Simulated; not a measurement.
# InP (F-43m) under biaxial strain in the (001) plane, part 2 of 2

Aim: how do the optical modes of InP (F-43m) shift and split under this strain?

DFT LDA, scalar-relativistic, plane waves, PAW; PAW set soft_1.

So far. Step 6 (Modes of this member: biaxial strain of +4 % in the …): Without the LO-TO term the lowest optical mode is real, 283 cm⁻¹, and the highest lies at 291.5 cm⁻¹. Step 7 (Relaxation of a member: biaxial strain of -4 % in the …): The forces vanish by symmetry.

The database entry behind the starting cell differs from later determinations by our own check (0.1 to 0.3 % short, probably kX units), so it need not match the best structure at ambient conditions.

In doubt: the program warns that the response may not be converged on this k-mesh (step 8), which bears on the force constants and all frequencies.

### Step 8. Modes of this member: biaxial strain of -4 % in the (001) plane (continued)

Transverse modes. Lines of the infrared spectrum (strongest = 100):

```
position (cm⁻¹)  label  relative intensity
            312      E                 100
            326     B2                  64
```

Without the LO-TO term the lowest optical mode is real, 312 cm⁻¹, and the highest lies at 326.3 cm⁻¹.

The log warns of the k mesh: “the force constants stand on the 20×20×20 k-mesh, whose period is 10.85 times the interband length at k = (0.0000, 0.0000, 0.0000), direct gap 0.593 eV, under 14: take them and everything formed from them as unconverged”. So the frequencies of this run count as unconverged too.

### Step 9. The series together

The members are set side by side, also those not shown above.

Stress is positive in compression; energies are extrapolated to zero smearing, and E0 is that at rest; the axis is the normal of the plane; the edges not held and the atoms are relaxed in each cell. State of the crystal along the series:

```
strain (%)  in-plane stress (GPa)  free strain along [001] (%)  E - E0 (meV/atom)  gap on mesh (eV)  ε∞ along the axis  ε∞ across the axis, mean  ε0 along the axis  ε0 across the axis, mean  largest Born charge in size, a third of the trace (e)  top mode with the field, highest of q along x, y and z (cm⁻¹)
        -4                  4.225                        4.372              25.09            0.5928              11.64                     11.29               14.4                     13.66                                                  2.431                                                            363
        -3                  3.073                        3.299              13.82            0.5959              11.55                     11.31              14.29                     13.74                                                  2.436                                                          356.5
        -2                  1.984                        2.219              6.013            0.5931              11.51                     11.38              14.24                     13.88                                                  2.443                                                          349.9
        -1                 0.9627                        1.116              1.472            0.5863              11.54                     11.49              14.25                     14.08                                                  2.453                                                          343.4
         0               -2.90e-4                            0                  0             0.575              11.64                     11.64              14.33                     14.33                                                  2.464                                                          336.8
         1                -0.9064                       -1.133               1.41            0.4609              11.85                     11.84              14.52                     14.64                                                  2.479                                                          334.7
         2                 -1.756                       -2.288              5.519             0.351              12.21                     12.08              14.86                     15.02                                                  2.496                                                          332.3
         3                 -2.552                       -3.467              12.15            0.2452              12.85                     12.38              15.48                     15.48                                                  2.516                                                          329.7
         4                 -3.298                       -4.673              21.12            0.1433                  -                         -                  -                         -                                                      -                                                              -
```

Without the LO-TO term; optical modes are counted from below at rest and tracked from member to member by their patterns, and modes that stay within 0.3 cm⁻¹ of each other stand once; labels, where given, are those at rest; the edges not held and the atoms are relaxed in each cell. Optical modes along the series:

```
strain (%)  optical mode 1 T2, singlet (cm⁻¹)  optical mode 2 T2, doublet (cm⁻¹)
        -4                              326.3                              311.7
        -3                              320.4                              310.1
        -2                              314.7                              308.2
        -1                              309.1                                306
         0                              303.6                              303.6
         1                              298.3                              300.9
         2                              293.1                                298
         3                              288.1                              294.9
         4                              283.1                              291.5
```

Value and slope at zero strain of a cubic (a lower polynomial where under five rows exist) through the rows within 2 % of rest. Slopes at rest:

```
                      mode  frequency (cm⁻¹)  shift per percent of strain (cm⁻¹)  shift per GPa of compressive stress (cm⁻¹)
optical mode 1 T2, singlet             303.6                                -5.4                                        5.78
optical mode 2 T2, doublet             303.6                               -2.55                                        2.73
```

### Step 10. Outcome

```yaml
members: 9
highest_optical_mode_at_the_zone_centre_no_lo_to_term_at_rest: 303.6 cm⁻¹
biaxial_modulus_in_the_001_plane: 93.4 GPa
optical_mode_1_t2_singlet_shift_per_percent: -5.40 cm⁻¹
optical_mode_2_t2_doublet_shift_per_percent: -2.55 cm⁻¹
```

**Reading.** The stress changes by 0.93 GPa for each percent, a biaxial modulus of 93 GPa in the (001) plane. For each percent the free edge responds with -1.12 %. The strain lowers the symmetry: the level at 303.6 cm⁻¹ splits, into 326.3 and 311.7 cm⁻¹ at -4 %. The fastest shift in the table of slopes is -5.4 cm⁻¹ for each percent (optical mode 1 T2, singlet), or 5.8 cm⁻¹ for each GPa of compressive stress. For small strain, the measured shift of a line that Raman or infrared light can see, divided by its slope, estimates the stress, if the state of stress is of this kind. For infrared-active modes these slopes hold for the transverse lines; longitudinal ones carry the field and shift otherwise. The gap on the mesh falls to 0.14 eV within the series; members under 0.15 eV ran without the field response. With the field response the log warns that the k mesh is coarse for the force constants too, so the frequencies are to be taken as unconverged. These are harmonic frequencies at zero temperature: anharmonic shifts, linewidths and thermal expansion are left out. The PAW files were made for PBE; the program adapts parts of them to the functional of the run, but their partial waves stay those of PBE, an approximation that was not tested in this session. Only the zone centre was solved, so an instability at another wavevector cannot show here.

Wall times in the study that this comes from, which may hold more runs than are used here (LDA, InP, 2 atoms, k-mesh 20×20×20, cutoff 420 eV), all on 4 threads of Arm Neoverse V2, shared host:

| run | runs | wall time |
| --- | --- | --- |
| cell relaxation | 6 | 29 to 45 s each |
| DFPT phonons | 7 | 8.7 to 9.1 min each |

[Logs are printed without paths, hosts, clocks, repeated set-up lines and the standing remarks that a program may print on its own settings, such as how far it seeks lower states.]

[Hosts, paths, dates, database ids (printed as entryN), source tags and the programs' standing remarks are cut or masked in the printed files.]
